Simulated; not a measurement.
# KCaF3 (Pm-3m): following an unstable mode, part 2 of 3

Which phase does KCaF3 (Pm-3m) fall into along its unstable mode, and how much energy does it gain?

DFT PBEsol, scalar-relativistic, plane waves, PAW; PAW set soft_1.

So far, highest frequency on the path or at a solved wavevector (cm⁻¹): step 2 (phonons on a q mesh) 511. Also lowest frequency on the path (cm⁻¹): step 2 -97.0.

### Step 4. The mode frozen in, largest atomic shift 0.45 Å

The atoms are moved along the unstable eigenvector, the largest shift by 0.45 Å, with the cell fixed.

input.yaml reads:

```yaml
crystal:
  lattice:
    - [4.4069609864, 4.4069609864, 0.0]
    - [4.4069609864, 0.0, 4.4069609864]
    - [4.4069609864, 0.0, -4.4069609864]
  atoms:
    - { symbol: K, position: [0.5, 0.25, 0.75] }
    - { symbol: K, position: [0.5, 0.75, 0.25] }
    - { symbol: Ca, position: [0.0, 0.0, 0.0] }
    - { symbol: Ca, position: [0.0, 0.5, 0.5] }
    - { symbol: F, position: [0.5, 0.82220351, 0.75] }
    - { symbol: F, position: [0.5, 0.17779649, 0.25] }
    - { symbol: F, position: [-0.07220351, 0.32220351, 0.82220351] }
    - { symbol: F, position: [0.07220351, 0.67779649, 0.17779649] }
    - { symbol: F, position: [-0.07220351, 0.25, 0.32220351] }
    - { symbol: F, position: [0.07220351, 0.75, 0.67779649] }
kpoints:
  mp_grid: { grid: [6, 6, 6] }
hamiltonian:
  xc: pbesol
  pseudopotentials: { kind: paw, paw: { folder: soft_1 }, xc_functional: pbe }
scf:
  occupations: { method: gaussian, width: 0.02 }
output:
  forces: true
  stress: true
  eigenvalues: true
```

On the command line:

```console
dft run input.yaml --threads 4 --pin off --max-ram 10240MiB --backend cpu --events-out ev --progress --plain --runs-dir out
```

Numbers of over 12 decimals in the logs are rounded to 6 here.

The program printed:

```text
[...]
Crystal: 10 atoms, lattice volume = 171.178 Å³
Basis set: ecut = 420 eV, 3383 PW (Γ), exchange–correlation on 90×90×90 points (8 copies of the dense FFT grid, shifted against one another)
Bands: 50, of which v1, the nominal top of the filled ones, is band 40 counted from 1 (39 counted from 0)
Symmetry: 12 space group operations
[...]
k-points: 32 of 216
[...]
k-point 0: bands = [... 36 lower, 1.1626, 1.2102, 1.2370, 1.2370, 7.7582, 10.2953, 10.2953, 10.3411, ... 5 higher]
  k-point 1: bands = [... 36 lower, 1.1592, 1.1821, 1.2279, 1.2338, 8.0347, 10.3482, 10.3711, 10.4059, ... 5 higher]
  k-point 2: bands = [... 36 lower, 1.0890, 1.1669, 1.1961, 1.2019, 8.7594, 10.4566, 10.5192, 10.5935, ... 5 higher]
  k-point 31: bands = [... 36 lower, 1.0646, 1.0646, 1.0646, 1.0646, 9.8361, 9.8361, 10.6146, 10.6146, ... 5 higher]
[key lines of the parts left out:]
SCF converged after 9 iterations
Free energy (F): -11439.962183 eV
Fermi energy:    4.516645 eV
P = ⅓ Tr σ = -1.4878 GPa (-14.878 kbar)
```

The job ended after 5.3 s (4 threads of Arm Neoverse V1, shared host; peak memory 0.62 GiB).

Numbers from this step:

```yaml
pressure: -1.488 GPa
gap_on_the_k_mesh: 6.483 eV
energy_from_the_undistorted_cell: -19.65 meV/atom
```

The energy, extrapolated to zero smearing, is -19.65 meV/atom against the undistorted cell.

The run ends at a pressure of -1.49 GPa, with forces up to 0.0040 eV/Å.

### Step 5. Energy along the mode, all amplitudes (two of the runs are shown above)

An imaginary frequency means negative curvature, so the energy should fall and then rise again as anharmonic terms take over.

Numbers from this step:

| Quantity | Value |
| --- | --- |
| depth at the lowest point sampled | 19.65 meV/atom |
| largest atomic shift at that point | 0.45 Å |

Energy from the parent against largest atomic shift:

| largest atomic shift (Å) | energy from the parent (meV/atom) |
| --- | --- |
| 0.000 | 0 |
| 0.040 | -0.315 |
| 0.080 | -1.24 |
| 0.140 | -3.68 |
| 0.220 | -8.38 |
| 0.320 | -15.0 |
| 0.450 | -19.6 |
| 0.600 | -6.9 |

Displacement at unit largest shift by atom:

| atom | x (Å) | y (Å) | z (Å) | size |
| --- | --- | --- | --- | --- |
| K1 | 0.000 | 0.000 | 0.000 | 0.000 |
| K2 | 0.000 | 0.000 | 0.000 | 0.000 |
| Ca3 | 0.000 | 0.000 | 0.000 | 0.000 |
| Ca4 | 0.000 | 0.000 | 0.000 | 0.000 |
| F5 | 0.707 | 0.000 | 0.707 | 1.000 |
| F6 | -0.707 | 0.000 | -0.707 | 1.000 |
| F7 | 0.707 | -0.707 | 0.000 | 1.000 |
| F8 | -0.707 | 0.707 | 0.000 | 1.000 |
| F9 | 0.000 | -0.707 | -0.707 | 1.000 |
| F10 | 0.000 | 0.707 | 0.707 | 1.000 |

The lowest of the steps tried is at 0.45 Å, 19.6 meV/atom below the parent; the bottom of the well need not coincide with a step.

### Step 6. Relaxation from the frozen mode

Starting from the lowest point found, all atoms and the cell are let go, so that strain and other modes of the same symmetry can join in.

input.yaml: that of step 4 with these lines changed.

```diff
@@ -22,3 +22,3 @@
 scf:
-  occupations: { method: gaussian, width: 0.02 }
+  occupations: { method: fixed }
 output:
@@ -27 +27,6 @@
   eigenvalues: true
+relax:
+  adjacent_minimum: "off"
+  f_tol: 0.002
+  max_steps: 120
+  cell: { stress_tol: 0.03 }
```

The program printed:

```text
[...]
Crystal: 10 atoms, lattice volume = 171.178 Å³
Basis set: ecut = 420 eV, 3383 PW (Γ), exchange–correlation on 90×90×90 points (8 copies of the dense FFT grid, shifted against one another)
Bands: 50, of which v1, the nominal top of the filled ones, is band 40 counted from 1 (39 counted from 0)
Symmetry: 12 space group operations
[...]
k-points: 32 of 216
[...]
SCF iter   1: F=—  HF=-11453.487258 eV  |F-HF|=—  |Δ(HF+E_count)|=         —  Δρ=1.83e-1  dr2=5.26e1  ethr=3.10e-3  ⟨swp⟩=8.3  Hψ=7968  notcnv=0  defer=205
[...]
SCF iter   9: F=-11439.962183 eV  HF=-11439.962183 eV  |F-HF|=2.23e-9  |Δ(HF+E_count)|=   4.33e-7  Δρ=2.63e-6  dr2=1.80e-8  ethr=1.25e-10  ⟨swp⟩=15.1  Hψ=9686  notcnv=0
SCF 1 converged in 9 iterations: F = -11439.962183 eV  dr2 = 1.80e-8
[...]
relax step   1: F+E_penalty+E_count = -11439.96218263 eV  Δ(F+E_penalty+E_count) = +0.000e0 eV  max|allowed force component| = 2.856e-3 eV/Å  Δτ_max = 0.0000 Å  P = -1.488 GPa  Ω = 171.178 Å³  (9 SCF iters, dr2 threshold 1.00e-7 eV, accepted)
Crystal: 10 atoms, lattice volume = 166.468 Å³
Basis set: ecut = 420 eV, 3257 PW (Γ), exchange–correlation on 90×90×90 points (8 copies of the dense FFT grid, shifted against one another)
[...]
iter 1 solved again at ethr=1.85e-5 eV; its pass at ethr=3.10e-3 eV (dr2=1.48e-2 eV) is discarded
[...]
SCF iter   6: F=-11439.993940 eV  HF=-11439.993940 eV  |F-HF|=4.29e-8  |Δ(HF+E_count)|=   1.58e-6  Δρ=4.62e-6  dr2=3.40e-8  ethr=1.25e-9  ⟨swp⟩=10.2  Hψ=7671  notcnv=0
SCF 2 converged in 6 iterations: F = -11439.993940 eV  dr2 = 3.40e-8
relax step   2: F+E_penalty+E_count = -11439.99394009 eV  Δ(F+E_penalty+E_count) = -3.176e-2 eV  max|allowed force component| = 1.339e-3 eV/Å  Δτ_max = 0.0136 Å  P = -0.098 GPa  Ω = 166.468 Å³  energy of the carried Pulay correction = +7.334e-3 eV  (6 SCF iters, dr2 threshold 1.00e-6 eV, accepted)
Crystal: 10 atoms, lattice volume = 166.096 Å³
Basis set: ecut = 420 eV, 3233 PW (Γ), exchange–correlation on 90×90×90 points (8 copies of the dense FFT grid, shifted against one another)
[...]
SCF iter   5: F=-11439.994686 eV  HF=-11439.994686 eV  |F-HF|=1.30e-8  |Δ(HF+E_count)|=   2.19e-7  Δρ=2.75e-6  dr2=1.08e-8  ethr=5.50e-11  ⟨swp⟩=7.5  Hψ=8680  notcnv=0
SCF 3 converged in 5 iterations: F = -11439.994686 eV  dr2 = 1.08e-8
relax step   3: F+E_penalty+E_count = -11439.99468615 eV  Δ(F+E_penalty+E_count) = -7.461e-4 eV  max|allowed force component| = 8.906e-4 eV/Å  Δτ_max = 0.0021 Å  P = +0.007 GPa  Ω = 166.096 Å³  energy of the carried Pulay correction = +7.922e-3 eV  (5 SCF iters, dr2 threshold 4.40e-8 eV, accepted)
[...]
relax step   4: F+E_penalty+E_count = -11439.98853709 eV  Δ(F+E_penalty+E_count) = +6.149e-3 eV  max|allowed force component| = 8.839e-4 eV/Å  Δτ_max = 0.0000 Å  P = -0.086 GPa  Ω = 166.096 Å³  stress off target by 1.08e-1 GPa  SCF on the basis re-selected at this cell (its energy is not comparable with the rows above)  (6 SCF iters)
[...]
relax step   5: F+E_penalty+E_count = -11439.98912130 eV  Δ(F+E_penalty+E_count) = -5.842e-4 eV  max|allowed force component| = 1.445e-4 eV/Å  Δτ_max = 0.0020 Å  P = +0.001 GPa  Ω = 165.789 Å³  energy of the carried Pulay correction = +4.802e-4 eV  (5 SCF iters, dr2 threshold 2.91e-8 eV, accepted)
[...]
SCF iter   5: F=-11439.988663 eV  HF=-11439.988663 eV  |F-HF|=0.00e0  |Δ(HF+E_count)|=  2.15e-10  Δρ=8.43e-8  dr2=1.01e-11  ethr=1.00e-12  ⟨swp⟩=14.5  Hψ=9090  notcnv=0
SCF 6 converged in 5 iterations: F = -11439.988663 eV  dr2 = 1.01e-11
relax step   6: F+E_penalty+E_count = -11439.98866294 eV  Δ(F+E_penalty+E_count) = +4.584e-4 eV  max|allowed force component| = 1.493e-4 eV/Å  Δτ_max = 0.0000 Å  P = -0.003 GPa  Ω = 165.789 Å³  stress off target by 4.78e-3 GPa  SCF on the basis re-selected at this cell (its energy is not comparable with the rows above)  (5 SCF iters)
[...]
SCF converged after 5 iterations
Free energy (F): -11439.988663 eV
[...]
Internal energy: -11439.988663 eV  (E = F + TS)
E sigma→0 (E₀):  -11439.988663 eV
Fermi energy:    1.503435 eV
[...]
--- Forces (eV/Å), atoms counted from 1 ---
  atom   1  K      0.00000000     0.00000000    -0.00000000
  atom   2  K     -0.00000000    -0.00000000     0.00000000
  atom   3  Ca     0.00000000     0.00000000     0.00000000
  atom   4  Ca     0.00000000     0.00000000     0.00000000
  atom   5  F      0.00014930     0.00000000     0.00014930
  atom   6  F     -0.00014930    -0.00000000    -0.00014930
  atom   7  F      0.00014930    -0.00014930     0.00000000
  atom   8  F     -0.00014930     0.00014930    -0.00000000
  atom   9  F      0.00000000    -0.00014930    -0.00014930
  atom  10  F      0.00000000     0.00014930     0.00014930
  max |Σ_I F_I| component: 5.69e-19 eV/Å
--- Stress (GPa, compression-positive) ---
       -0.002760      -0.001009       0.001009
       -0.001009      -0.002760       0.001009
        0.001009       0.001009      -0.002760
  P = ⅓ Tr σ = -0.0028 GPa (-0.028 kbar)
--- Band table (eV; the first three rows and the last of 32) ---
  k-point 0: bands = [... 36 lower, 1.3908, 1.4556, 1.4556, 1.4707, 8.1468, 10.6513, 10.6513, 10.6619, ... 6 higher]
  k-point 1: bands = [... 36 lower, 1.4072, 1.4099, 1.4527, 1.4622, 8.4282, 10.7082, 10.7116, 10.7420, ... 6 higher]
  k-point 2: bands = [... 36 lower, 1.3285, 1.4000, 1.4306, 1.4333, 9.1624, 10.8277, 10.8540, 10.9448, ... 6 higher]
  k-point 31: bands = [... 36 lower, 1.2755, 1.2755, 1.2755, 1.2755, 10.3003, 10.3003, 10.9762, 10.9762, ... 6 higher]
--- Relaxed structure (4 steps of the walk, 4 accepted, 2 SCFs on fresh bases) ---
  F+E_penalty+E_count = -11439.98866294 eV   max|allowed force component| = 1.493e-4 eV/Å   (the final SCF, on the basis selected at the relaxed cell)
  cell:  # Å, volume = 165.7891 Å³
    - [4.341973, 4.341973, 0.036653]
    - [4.378627, -3.469446951953614e-18, 4.378627]
    - [4.341973, -0.036653, -4.341973]
  atoms:
    - { symbol: K, position: [0.5, 0.250000, 0.750000] }
    - { symbol: K, position: [0.5, 0.75, 0.250000] }
    - { symbol: Ca, position: [0, 0, 0] }
    - { symbol: Ca, position: [6.403569081242511e-19, 0.5, 0.5] }
    - { symbol: F, position: [0.5, 0.825050, 0.750000] }
    - { symbol: F, position: [0.5, 0.174950, 0.250000] }
    - { symbol: F, position: [-0.075050, 0.325050, 0.825050] }
    - { symbol: F, position: [0.075050, 0.674950, 0.174950] }
    - { symbol: F, position: [-0.075050, 0.250000, 0.325050] }
    - { symbol: F, position: [0.075050, 0.75, 0.674950] }
```

The job ended after 27 s (4 threads; peak memory 0.65 GiB; 1.7 min of CPU time).

Step by step:

| step | energy less that of the first step (eV) | largest force component (eV/Å) | pressure (GPa) | volume (Å³) |
| --- | --- | --- | --- | --- |
| 1 | 0.0000 | 0.0029 | -1.49 | 171.18 |
| 2 | -0.0318 | 0.0013 | -0.10 | 166.47 |
| 3 | -0.0325 | 0.0009 | 0.01 | 166.10 |
| 4* | -0.0264 | 0.0009 | -0.09 | 166.10 |
| 5 | -0.0269 | 0.0001 | 0.00 | 165.79 |
| 6* | -0.0265 | 0.0001 | 0.00 | 165.79 |

Relaxation steps marked * repeat the geometry before them on a plane-wave basis chosen anew for their cell, so energy and pressure can jump there.

The run keeps the 12 symmetry operations that it works with, so distortions that break them were not tested.

| conventional cell, symmetrised | before | after | change |
| --- | --- | --- | --- |
| a (Å) | 6.232 | 6.192 | -0.6 % |
| b (Å) | 6.232 | 6.192 | -0.6 % |
| c (Å) | 15.266 | 14.978 | -1.9 % |
| volume (Å³/atom) | 17.12 | 16.58 | -3.1 % |

The atoms that moved most (Å, as changes of fractional coordinates times the final cell):

| atom | dx | dy | dz | length |
| --- | --- | --- | --- | --- |
| F5 | 0.012 | 0.000 | 0.012 | 0.018 |
| F6 | -0.012 | 0.000 | -0.012 | 0.018 |
| F9 | 0.000 | -0.012 | -0.012 | 0.018 |
| F10 | 0.000 | 0.012 | 0.012 | 0.018 |
| F7 | 0.012 | -0.012 | 0.000 | 0.018 |
| F8 | -0.012 | 0.012 | 0.000 | 0.018 |

This step gave:

* pressure: -0.002760 GPa
* gap on the k-mesh: 6.643 eV
* volume per atom: 16.58 Å³

The distorted start has space group R-3c; the relaxation ends in R-3c.

### Step 7. The new phase in its own primitive cell

The relaxed structure is symmetrised, reduced to its primitive cell and relaxed tightly, as its phonons need.

input.yaml, the sections that differ from step 6:

```yaml
crystal:
  lattice:
    - [3.0961567541, 1.7875669354, 4.9925171208]
    - [-3.0961567541, 1.7875669354, 4.9925171208]
    - [0.0, -3.5751338709, 4.9925171208]
  atoms:
    - { symbol: K, position: [0.75, 0.75, 0.75] }
    - { symbol: K, position: [0.25, 0.25, 0.25] }
    - { symbol: Ca, position: [0.5, 0.5, 0.5] }
    - { symbol: Ca, position: [0.0, 0.0, 0.0] }
    - { symbol: F, position: [0.3250498235, 0.75, 0.1749501765] }
    - { symbol: F, position: [0.6749501765, 0.25, 0.8250498235] }
    - { symbol: F, position: [0.8250498235, 0.6749501765, 0.25] }
    - { symbol: F, position: [0.1749501765, 0.3250498235, 0.75] }
    - { symbol: F, position: [0.75, 0.1749501765, 0.3250498235] }
    - { symbol: F, position: [0.25, 0.8250498235, 0.6749501765] }
relax:
  adjacent_minimum: "off"
  f_tol: 0.001
  max_steps: 60
  cell: { stress_tol: 0.01 }
# kpoints, hamiltonian, scf, output: as in step 6
```

The program printed:

```text
[...]
Crystal: 10 atoms, lattice volume = 165.789 Å³
Basis set: ecut = 420 eV, 3233 PW (Γ), exchange–correlation on 90×90×90 points (8 copies of the dense FFT grid, shifted against one another)
Bands: 50, of which v1, the nominal top of the filled ones, is band 40 counted from 1 (39 counted from 0)
Symmetry: 12 space group operations
[...]
k-points: 32 of 216
[...]
- { symbol: Ca, position: [0.500000, 0.500000, 0.500000] }
    - { symbol: Ca, position: [0.0, 0.0, 0.0] }
    - { symbol: F, position: [0.325050, 0.75, 0.174950] }
    - { symbol: F, position: [0.674950, 0.250000, 0.825050] }
    - { symbol: F, position: [0.825050, 0.6749501765, 0.250000] }
    - { symbol: F, position: [0.174950, 0.3250498235, 0.75] }
    - { symbol: F, position: [0.750000, 0.1749501765, 0.3250498235] }
    - { symbol: F, position: [0.25, 0.825050, 0.6749501765] }
[key lines of the parts left out:]
SCF converged after 5 iterations
Free energy (F): -11439.988663 eV
Fermi energy:    1.503437 eV
P = ⅓ Tr σ = -0.0028 GPa (-0.028 kbar)
```

The job ended after 11 s (4 threads; peak memory 0.63 GiB; 41 s of CPU time).

Little changed from the start: no atom moved by 0.005 Å and no cell edge by 0.1 %.

Numbers from this step:

* pressure: -0.002757 GPa
* direct gap on mesh: 6.676 eV

The largest force component left is 0.21 meV/Å and the pressure is -0.003 GPa, within the tolerances set. The cell now holds 16.58 Å³/atom.

(Part 2 of 3 ends here.)

[Logs are printed without paths, hosts, clocks, repeated set-up lines and the standing remarks that a program may print on its own settings, such as how far it seeks lower states.]

[Hosts, paths, dates, database ids (printed as entryN), source tags and the programs' standing remarks are cut or masked in the printed files.]
